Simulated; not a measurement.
**V_C-H (+3) in a 54-atom cell of SiC (F-43m)**

Wanted: the geometry of V_C-H at charge +3 in SiC (F-43m), and the states that it brings. We take a cell of 54 host atoms with 1 C taken out and 1 H put in.

Calculated with an electronic-structure code; plane-wave PAW DFT, r2SCAN; relaxation and single points of a defect supercell at fixed charge in a uniform background.

**1. The structure**

The cell holds 54 atoms: 27 Si, 26 C and 1 H. Its edges and angles: a = 9.242 Å, b = 9.242 Å, c = 9.242 Å, α = 60.0°, β = 60.0°, γ = 60.0°. It derives from SiC (space group F-43m). Nearest the centre at fractional (0.417, 0.417, 0.417): H54 at 0.19 Å, Si28 at 1.89 Å, Si32 at 1.89 Å, Si44 at 1.89 Å, Si27 at 1.89 Å, C45 at 3.08 Å, C33 at 3.08 Å, C16 at 3.08 Å. The cell carries charge +3.

Coordinates:

```xyz
54
Lattice="0.0000 6.5349 6.5349 6.5349 0.0000 6.5349 6.5349 6.5349 0.0000" Properties=species:S:1:pos:R:3 pbc="T T T"
Si    0.0000    0.0000    0.0000
C     1.0891    1.0891    1.0891
Si    2.1783    2.1783    0.0000
C     3.2674    3.2674    1.0891
Si    4.3566    4.3566    0.0000
C     5.4457    5.4457    1.0891
Si    2.1783    0.0000    2.1783
C     3.2674    1.0891    3.2674
Si    4.3566    2.1783    2.1783
C     5.4457    3.2674    3.2674
Si    6.5349    4.3566    2.1783
C     7.6240    5.4457    3.2674
Si    4.3566    0.0000    4.3566
C     5.4457    1.0891    5.4457
Si    6.5349    2.1783    4.3566
C     7.6240    3.2674    5.4457
Si    8.7132    4.3566    4.3566
C     9.8023    5.4457    5.4457
Si    0.0000    2.1783    2.1783
C     1.0891    3.2674    3.2674
Si    2.1783    4.3566    2.1783
C     3.2674    5.4457    3.2674
Si    4.3566    6.5349    2.1783
C     5.4457    7.6240    3.2674
Si    2.1783    2.1783    4.3566
C     3.2674    3.2674    5.4457
Si    4.3566    4.3566    4.3566
Si    6.5349    6.5349    4.3566
C     7.6240    7.6240    5.4457
Si    4.3566    2.1783    6.5349
C     5.4457    3.2674    7.6240
Si    6.5349    4.3566    6.5349
C     7.6240    5.4457    7.6240
Si    8.7132    6.5349    6.5349
C     9.8023    7.6240    7.6240
Si    0.0000    4.3566    4.3566
C     1.0891    5.4457    5.4457
Si    2.1783    6.5349    4.3566
C     3.2674    7.6240    5.4457
Si    4.3566    8.7132    4.3566
C     5.4457    9.8023    5.4457
Si    2.1783    4.3566    6.5349
C     3.2674    5.4457    7.6240
Si    4.3566    6.5349    6.5349
C     5.4457    7.6240    7.6240
Si    6.5349    8.7132    6.5349
C     7.6240    9.8023    7.6240
Si    4.3566    4.3566    8.7132
C     5.4457    5.4457    9.8023
Si    6.5349    6.5349    8.7132
C     7.6240    7.6240    9.8023
Si    8.7132    8.7132    8.7132
C     9.8023    9.8023    9.8023
H     5.5542    5.5542    5.3373
```

Screening for the image-charge correction: ε∞ = 7.06, ε0 = 10.43, computed on the host (DFPT, PBEsol, on the r2SCAN cell), and a cell off the functional's own equilibrium shifts the ionic part.

The cell's shortest repeat is 9.2 Å.

**2. Relaxation, r2SCAN**

Random displacements of about 0.05 Å break the site symmetry at the start, so that the relaxation can reach a distorted minimum if there is one. Forces are taken on a 2×2×2 shifted mesh. The cell holds 3 electrons fewer than the neutral one, with a uniform background that keeps it neutral on the whole.

qp3.relax/input.yaml reads:

```yaml
crystal:
  lattice:
    - [0.0, 2.17829624, 2.17829624]
    - [2.17829624, 0.0, 2.17829624]
    - [2.17829624, 2.17829624, 0.0]
  atoms:
    - { symbol: Si, position: [0.0, 0.0, 0.0] }
    - { symbol: C, position: [0.25, 0.25, 0.25] }
  supercell: [3, 3, 3]
  defects:
    - { vacancy: 27 }
    - { interstitial: { symbol: H, position: [0.408371, 0.408371, 0.441553] } }
total_charge: 3
basis:
  ecutwfc: 500
  xc_grid: 2
hamiltonian:
  xc: r2scan
  pseudopotentials: { kind: paw, paw: { folder: soft_1 } }
kpoints:
  mp_grid: { grid: [2, 2, 2], shift: [0.5, 0.5, 0.5] }
scf:
  occupations: { method: fixed }
  max_iter: 100
output:
  forces: true
  charged_corrections:
    epsilon: 7.06
    static_epsilon: 10.43
    defect_position: [0.416667, 0.416667, 0.416667]
relax:
  f_tol: 0.02
  max_steps: 80
  random_displacement: { amplitude: 0.05, seed: 641 }
checkpoint:
  write: "../qp3.relax.run"
  compress: false
  write_wavefunctions: true
  write_every: 100000
```

Launch:

```sh
$ dft run input.yaml --threads 4 --pin off --max-ram 7536MiB --backend cpu --events-out ev --progress --plain --runs-dir out
```

Numbers of over 12 decimals in the logs are rounded to 6 here.

The program printed:

```text
[... repeated set-up lines and file paths are left out, and long positions are rounded to six places ...]
Engine: dft, aarch64-unknown-linux-gnu
Pseudopotentials: kind: paw
Pseudopotential: Si, paw, valence charge 4, recommended cutoff 500 eV (meta_gga), soft_1/Si.paw
Pseudopotential: C, paw, valence charge 4, recommended cutoff 500 eV (meta_gga), soft_1/C.paw
Pseudopotential: H, paw, valence charge 1, recommended cutoff 500 eV (meta_gga), soft_1/H.paw
Functional definition: r2SCAN
  parameter k0 = 0.174
  parameter k1 = 0.065
  parameter a1 = 4.9479
  exchange = r2scan_x(k0 = k0, k1 = k1, a1 = a1)
  correlation = r2scan_c
Crystal: 54 atoms, lattice volume = 558.142 Å³
Basis set: ecut = 500 eV, 14163 PW (Γ), exchange–correlation on 144×144×144 points (8 copies of the dense FFT grid, shifted against one another)
Bands: 159, of which v1, the nominal top of the filled ones, is band 105 counted from 1 (104 counted from 0)
Symmetry: 1 space group operations
k-points: 4 of 8 (time reversal used)
Non-local potential: Si, projectors of the file, l = 0: 2, l = 1: 2, l = 2: 1
Non-local potential: C, projectors of the file, l = 0: 2, l = 1: 2, l = 2: 1
Non-local potential: H, projectors of the file, l = 0: 2, l = 1: 1
PAW form: soft (Blöchl's): semilocal exchange-correlation on the pseudo side does not see the compensation charge
PAW frozen core: Si, regenerated for the run's functional (the file was generated under x = pbe(κ = 0.804, μ = 0.219515), c = pbe(β = 0.066725))
PAW frozen core: C, regenerated for the run's functional (the file was generated under x = pbe(κ = 0.804, μ = 0.219515), c = pbe(β = 0.066725))
PAW one-centre angular grid: Si, 302 points (default); XC on 160 Gauss nodes
PAW one-centre angular grid: C, 302 points (default); XC on 219 of its mesh's 2255 points in the sphere
PAW one-centre angular grid: H, 302 points (default); XC on 160 Gauss nodes
Initial density: superposition of atomic densities (chi_scale 0.1, normalization cell, long waves kept (reshape's long-wave potential 0.08 eV rms))
Initial wavefunctions: pseudopotential atomic-orbital guess
Functional: x = r2scan, c = r2scan; τ floored in thin density (d = 2e-4 eV/Å³)
SCF iter   1: F=—  HF=-23890.041992 eV  |F-HF|=—  |Δ(HF+E_count)|=         —  Δρ=1.40e-1  dr2=1.46e2  dr2_τ=1.40e1  ethr=3.10e-3  ⟨swp⟩=4.0  Hψ=2211  notcnv=0  defer=205
preconditioner: auto → Resta (q_TF=auto, 2.318 Å⁻¹)  ε∞=3.9  [insulator: Δε(μ)=3.400 eV  Ē_g=13.484 eV  n_scr=112 (ndim 8)  ℏωp=22.8 eV  f_vac=0.000  ε∞_Penn≈3.9]
SCF iter   2: F=—  HF=-23852.905121 eV  |F-HF|=—  |Δ(HF+E_count)|=    3.71e1  Δρ=4.94e-2  dr2=1.33e1  dr2_τ=1.69e0  ethr=3.10e-3  ⟨swp⟩=4.2  Hψ=1324  notcnv=0  defer=207
SCF iter   3: F=—  HF=-23853.553643 eV  |F-HF|=—  |Δ(HF+E_count)|=   6.49e-1  Δρ=1.94e-2  dr2=1.40e0  dr2_τ=4.24e-2  ethr=3.10e-3  ⟨swp⟩=3.0  Hψ=1018  notcnv=0  defer=207
SCF iter   4: F=—  HF=-23853.841206 eV  |F-HF|=—  |Δ(HF+E_count)|=   2.88e-1  Δρ=2.31e-3  dr2=8.66e-2  dr2_τ=2.64e-3  ethr=6.64e-4  ⟨swp⟩=3.8  Hψ=873  notcnv=0  defer=207
SCF iter   5: F=—  HF=-23853.831850 eV  |F-HF|=—  |Δ(HF+E_count)|=   9.36e-3  Δρ=7.92e-4  dr2=2.44e-3  dr2_τ=1.45e-4  ethr=4.12e-5  ⟨swp⟩=3.0  Hψ=701  notcnv=0  defer=208
SCF iter   6: F=—  HF=-23853.832965 eV  |F-HF|=—  |Δ(HF+E_count)|=   1.11e-3  Δρ=1.90e-4  dr2=1.84e-4  dr2_τ=1.56e-5  ethr=1.16e-6  ⟨swp⟩=2.0  Hψ=965  notcnv=0  defer=208
SCF iter   7: F=—  HF=-23853.833028 eV  |F-HF|=—  |Δ(HF+E_count)|=   6.30e-5  Δρ=6.31e-5  dr2=3.39e-5  dr2_τ=2.49e-6  ethr=8.77e-8  ⟨swp⟩=2.0  Hψ=858  notcnv=0  defer=208
SCF iter   8: F=-23853.833024 eV  HF=-23853.833025 eV  |F-HF|=1.31e-7  |Δ(HF+E_count)|=   3.09e-6  Δρ=1.30e-5  dr2=1.02e-6  dr2_τ=7.49e-8  ethr=4.76e-9  ⟨swp⟩=5.0  Hψ=1885  notcnv=0
SCF 1 converged in 8 iterations: F = -23853.833024 eV  dr2 = 1.02e-6
  greatest PAW one-centre occupation: 0.663 electrons in one spin orbital (limit 2), on the C atom at site 44 (counted from 0), in its partial waves of l = 0
relax step   1: F+E_penalty+E_count = -23853.83302445 eV  Δ(F+E_penalty+E_count) = +0.000e0 eV  max|allowed force component| = 3.209e0 eV/Å  Δτ_max = 0.0000 Å  (8 SCF iters, dr2 threshold 1.00e-5 eV, accepted)
[... the SCF cycles and remarks between the steps are left out from here to the last step ...]
relax step   2: F+E_penalty+E_count = -23856.52451008 eV  Δ(F+E_penalty+E_count) = -2.691e0 eV  max|allowed force component| = 1.616e0 eV/Å  Δτ_max = 0.1997 Å  (6 SCF iters, dr2 threshold 1.00e-4 eV, accepted)
relax step   3: F+E_penalty+E_count = -23857.12264462 eV  Δ(F+E_penalty+E_count) = -5.981e-1 eV  max|allowed force component| = 2.700e-1 eV/Å  Δτ_max = 0.0767 Å  (5 SCF iters, dr2 threshold 1.00e-4 eV, accepted)
relax step   4: F+E_penalty+E_count = -23857.14413274 eV  Δ(F+E_penalty+E_count) = -2.149e-2 eV  max|allowed force component| = 4.047e-2 eV/Å  Δτ_max = 0.0268 Å  (4 SCF iters, dr2 threshold 4.56e-6 eV, accepted)
relax step   5: F+E_penalty+E_count = -23857.14492314 eV  Δ(F+E_penalty+E_count) = -7.904e-4 eV  max|allowed force component| = 3.209e-2 eV/Å  Δτ_max = 0.0193 Å  (5 SCF iters, accepted)
relax step   6: F+E_penalty+E_count = -23857.14672248 eV  Δ(F+E_penalty+E_count) = -1.799e-3 eV  max|allowed force component| = 2.497e-2 eV/Å  Δτ_max = 0.0306 Å  (6 SCF iters, accepted)
relax step   7: F+E_penalty+E_count = -23857.12883305 eV  Δ(F+E_penalty+E_count) = +1.789e-2 eV  max|allowed force component| = 1.836e-1 eV/Å  Δτ_max = 0.1950 Å  (7 SCF iters, rejected (line search))
relax step   8: F+E_penalty+E_count = -23857.14867060 eV  Δ(F+E_penalty+E_count) = -1.948e-3 eV  max|allowed force component| = 2.092e-2 eV/Å  Δτ_max = 0.0396 Å  (6 SCF iters, accepted)
SCF iter   1: F=—  HF=-23857.149880 eV  |F-HF|=—  |Δ(HF+E_count)|=         —  Δρ=7.42e-4  dr2=3.52e-3  dr2_τ=1.84e-4  ethr=1.34e-5  ⟨swp⟩=5.8  Hψ=1277  notcnv=0  defer=208
SCF iter   2: F=—  HF=-23857.149572 eV  |F-HF|=—  |Δ(HF+E_count)|=   3.08e-4  Δρ=4.08e-4  dr2=9.21e-4  dr2_τ=4.22e-6  ethr=1.67e-6  ⟨swp⟩=2.0  Hψ=717  notcnv=0  defer=208
SCF iter   3: F=—  HF=-23857.149430 eV  |F-HF|=—  |Δ(HF+E_count)|=   1.42e-4  Δρ=4.58e-5  dr2=1.23e-5  dr2_τ=7.00e-7  ethr=4.38e-7  ⟨swp⟩=2.0  Hψ=722  notcnv=0  defer=208
SCF iter   4: F=—  HF=-23857.149205 eV  |F-HF|=—  |Δ(HF+E_count)|=   2.25e-4  Δρ=1.45e-5  dr2=1.32e-6  dr2_τ=1.34e-7  ethr=5.84e-9  ⟨swp⟩=2.0  Hψ=847  notcnv=0  defer=206
SCF iter   5: F=—  HF=-23857.149206 eV  |F-HF|=—  |Δ(HF+E_count)|=   3.91e-7  Δρ=4.87e-6  dr2=1.30e-7  dr2_τ=1.22e-8  ethr=6.28e-10  ⟨swp⟩=2.0  Hψ=858  notcnv=0  defer=206
SCF iter   6: F=-23857.149206 eV  HF=-23857.149206 eV  |F-HF|=9.42e-10  |Δ(HF+E_count)|=   6.32e-8  Δρ=7.15e-7  dr2=2.72e-9  dr2_τ=1.77e-10  ethr=4.76e-11  ⟨swp⟩=4.2  Hψ=1850  notcnv=0
SCF 9 converged in 6 iterations: F = -23857.149206 eV  dr2 = 2.72e-9
relax step   9: F+E_penalty+E_count = -23857.14920593 eV  Δ(F+E_penalty+E_count) = -5.353e-4 eV  max|allowed force component| = 3.822e-3 eV/Å  Δτ_max = 0.0298 Å  (6 SCF iters, accepted)
NSCF: frozen V_eff on 4 k-points
the band table was solved once a step of the walk had ended and its energy, with any forces and stress, was formed, with the checks that follow a solve (3794 applications of the Hamiltonian). They found nothing against the state; [...]
iter 1 solved again at ethr=1.30e-12 eV; its pass at ethr=3.10e-3 eV (dr2=2.73e-9 eV) is discarded
SCF iter   1: F=—  HF=-23857.149206 eV  |F-HF|=—  |Δ(HF+E_count)|=         —  Δρ=7.15e-7  dr2=2.72e-9  dr2_τ=1.76e-10  ethr=1.30e-12  ⟨swp⟩=2.0  Hψ=2123  notcnv=0
SCF iter   2: F=-23857.149206 eV  HF=-23857.149206 eV  |F-HF|=6.11e-10  |Δ(HF+E_count)|=  9.75e-10  Δρ=4.19e-7  dr2=8.42e-10  dr2_τ=1.59e-11  ethr=1.29e-12  ⟨swp⟩=3.0  Hψ=1154  notcnv=0
SCF 10 converged in 2 iterations: F = -23857.149206 eV  dr2 = 8.42e-10
NSCF: frozen V_eff on 4 k-points
the band table was solved once a step of the walk had ended and its energy, with any forces and stress, was formed, with the checks that follow a solve (2410 applications of the Hamiltonian). They found nothing against the state; [...]
SCF converged after 2 iterations
Free energy (F): -23857.149206 eV
Harris-Foulkes:  -23857.149206 eV  (|F-HF|=6.11e-10)
Internal energy: -23857.149206 eV  (E = F + TS)
E sigma→0 (E₀):  -23857.149206 eV
Fermi energy:    9.051323 eV
--- Per-component energies (eV) ---
  E_band       = 633.371747
  E_kinetic    = 3483.624635
  E_local      = -2673.794957  (includes V_loc(G=0)·N_el)
  E_nonlocal   = 1157.354937
  E_hartree    = 924.270263
  E_xc         = -2667.363737
  E_vxc        = -3081.818909  (∫ρ·V_xc dr)
  E_paw        = -16634.100253  (= ΣΔE_a)
  E_vpaw       = -243.422438  (= ΣTr[D̂ρ^β])
  E_aug_tail   = 0.000324  (compensation charges beyond the density's cutoff)
  E_vtau       = 142.887687  (kinetic-family band-sum trace: ∫τ·v_τ [+ j·A + Jᵃ·Aᵃ] dr)
  E_ewald      = -7444.432604
  E_core_change = -2.707815  (= ΣΔE_core)
  E_smearing   = -0.000000  (= −TS)
  E_closure    = 0.000000  (closes the sum)
  E_deformation_potential = 53.743471  (in the stress; not in F)
  Σ components = -23857.149206   (vs F -23857.149206, Δ=0.00e0)
--- Forces (eV/Å), atoms counted from 1 ---
  atom   1  Si     0.00003306     0.00014779    -0.00010328
  atom   2  C      0.00035898    -0.00009376    -0.00030721
  [... 9 atoms left out ...]
  atom  12  C     -0.00097312    -0.00088664     0.00174185
  [... 3 atoms left out ...]
  atom  16  C     -0.00101180     0.00191524    -0.00111818
  [... 10 atoms left out ...]
  atom  27  Si    -0.00234000    -0.00147110     0.00217959
  atom  28  Si     0.00106780     0.00008076    -0.00121963
  atom  29  C     -0.00173267    -0.00065878    -0.00028869
  [... 2 atoms left out ...]
  atom  32  Si    -0.00169706    -0.00139857     0.00259938
  atom  33  C      0.00107354     0.00034688    -0.00186082
  [... 10 atoms left out ...]
  atom  44  Si    -0.00139446    -0.00297015     0.00163625
  atom  45  C      0.00193750    -0.00013114    -0.00292420
  [... 8 atoms left out ...]
  atom  54  H     -0.00069245     0.00135706     0.00201354
  max |Σ_I F_I| component: 2.69e-3 eV/Å
--- Charged-cell corrections in eV (Makov–Payne, q = +3.000 e, ε = 10.430) ---
  F (periodic)     = -23857.149206  (uncorrected; the corrections below are reported, never added to it)
  E_corr1          = +2.179406  (monopole, q²α_M/2εL)
  F Makov-Payne    = -23854.969800  (F + E_corr1; no measured alignment; for a localised charge, not one spread in a band: unchecked)
  no potential alignment in this run, which stands beside a crystal: run the host's input off dft write-host-input, and read the two finished runs by dft place-levels (neither reads a slab, a wire or a sheet, whose cell leaves a vacuum)
--- Band table (eV) ---
  k-point 0: bands = ["-6.7651", "-5.6997", "-5.1311", "-5.0748", [... 151 left out ...] "17.8103", "17.8195", "17.9334", "17.9798"]
  k-point 1: bands = ["-6.4168", "-6.0266", "-5.6747", "-5.4210", [... 151 left out ...] "17.7807", "17.7855", "17.9040", "18.0029"]
  [... further k-points left out ...]
--- Relaxed structure (9 steps of the walk, 8 accepted, 0 SCFs on fresh bases) ---
  F+E_penalty+E_count = -23857.14920593 eV   max|allowed force component| = 3.822e-3 eV/Å
  atoms:
    - { symbol: Si, position: [-0.000474, 0.000138, -0.000907] }
    - { symbol: C, position: [0.083304, 0.083915, 0.082633] }
    [... 9 atoms left out ...]
    - { symbol: C, position: [0.082862, 0.418553, 0.747479] }
    [... 3 atoms left out ...]
    - { symbol: C, position: [0.082223, 0.748824, 0.417865] }
    [... 10 atoms left out ...]
    - { symbol: Si, position: [0.320841, 0.321468, 0.321860] }
    - { symbol: Si, position: [0.325996, 0.326629, 0.687819] }
    - { symbol: C, position: [0.417971, 0.418577, 0.747313] }
    [... 2 atoms left out ...]
    - { symbol: Si, position: [0.320331, 0.705049, 0.321060] }
    - { symbol: C, position: [0.417994, 0.748746, 0.417895] }
    [... 10 atoms left out ...]
    - { symbol: Si, position: [0.704578, 0.320911, 0.321005] }
    - { symbol: C, position: [0.748173, 0.418591, 0.417887] }
    [... 8 atoms left out ...]
    - { symbol: H, position: [0.404066, 0.405112, 0.448123] }
```

Elapsed: 3.2 min, on 4 threads of Arm Neoverse V1, shared host; peak memory 2.7 GiB.

The steps of the relaxation:

```csv
step,energy less that of the first step (eV),largest force component (eV/Å)
1,0.0000,3.2094
2,-2.6915,1.6155
3,-3.2896,0.2700
4,-3.3111,0.0405
5,-3.3119,0.0321
6,-3.3137,0.0250
7,-3.2958,0.1836
8,-3.3156,0.0209
9,-3.3162,0.0038
```

Relaxation step 7 was tried and not accepted.

The atoms that moved most (Å, from the sites as typed, ahead of the random displacement, the mean shift of all atoms taken out):

```csv
atom,dx,dy,dz,length
Si44,-0.163,0.170,0.163,0.286
Si32,0.169,-0.162,0.162,0.285
Si27,-0.154,-0.154,-0.163,0.272
Si28,0.093,0.093,-0.095,0.163
H54,0.020,0.018,-0.053,0.060
Si11,0.001,0.007,-0.027,0.028
Si23,0.007,0.001,-0.027,0.028
Si46,0.000,0.027,-0.007,0.028
```

The largest force component ends at 0.0038 eV/Å, within the tolerance of 0.02 eV/Å. The energy fell by 3.32 eV, counted from the randomly displaced start.

The atoms nearest to the centre after the run:

```csv
atom,distance (Å)
H54,0.239
Si28,2.046
Si27,2.157
Si44,2.173
Si32,2.176
C24,3.068
C26,3.069
C29,3.071
C12,3.071
C43,3.073
C22,3.073
C39,3.075
C31,3.075
C10,3.076
C45,3.078
C16,3.080
```

Neighbours of the added atoms: H54: Si28 1.81, Si27 2.22, Si32 2.27 Å.

(Part 1 of 2 ends here.)

[Logs are printed without paths, hosts, clocks, repeated set-up lines and the standing remarks that a program may print on its own settings, such as how far it seeks lower states.]

[Hosts, paths, dates, database ids (printed as entryN), source tags and the programs' standing remarks are cut or masked in the printed files.]

[A defect's name tells the site on which it was built; relaxed atoms can leave that site.]

[For some hosts the program warned that the k-mesh of the response run may be too coarse for force constants and the static dielectric constant; such warnings are not shown here.]
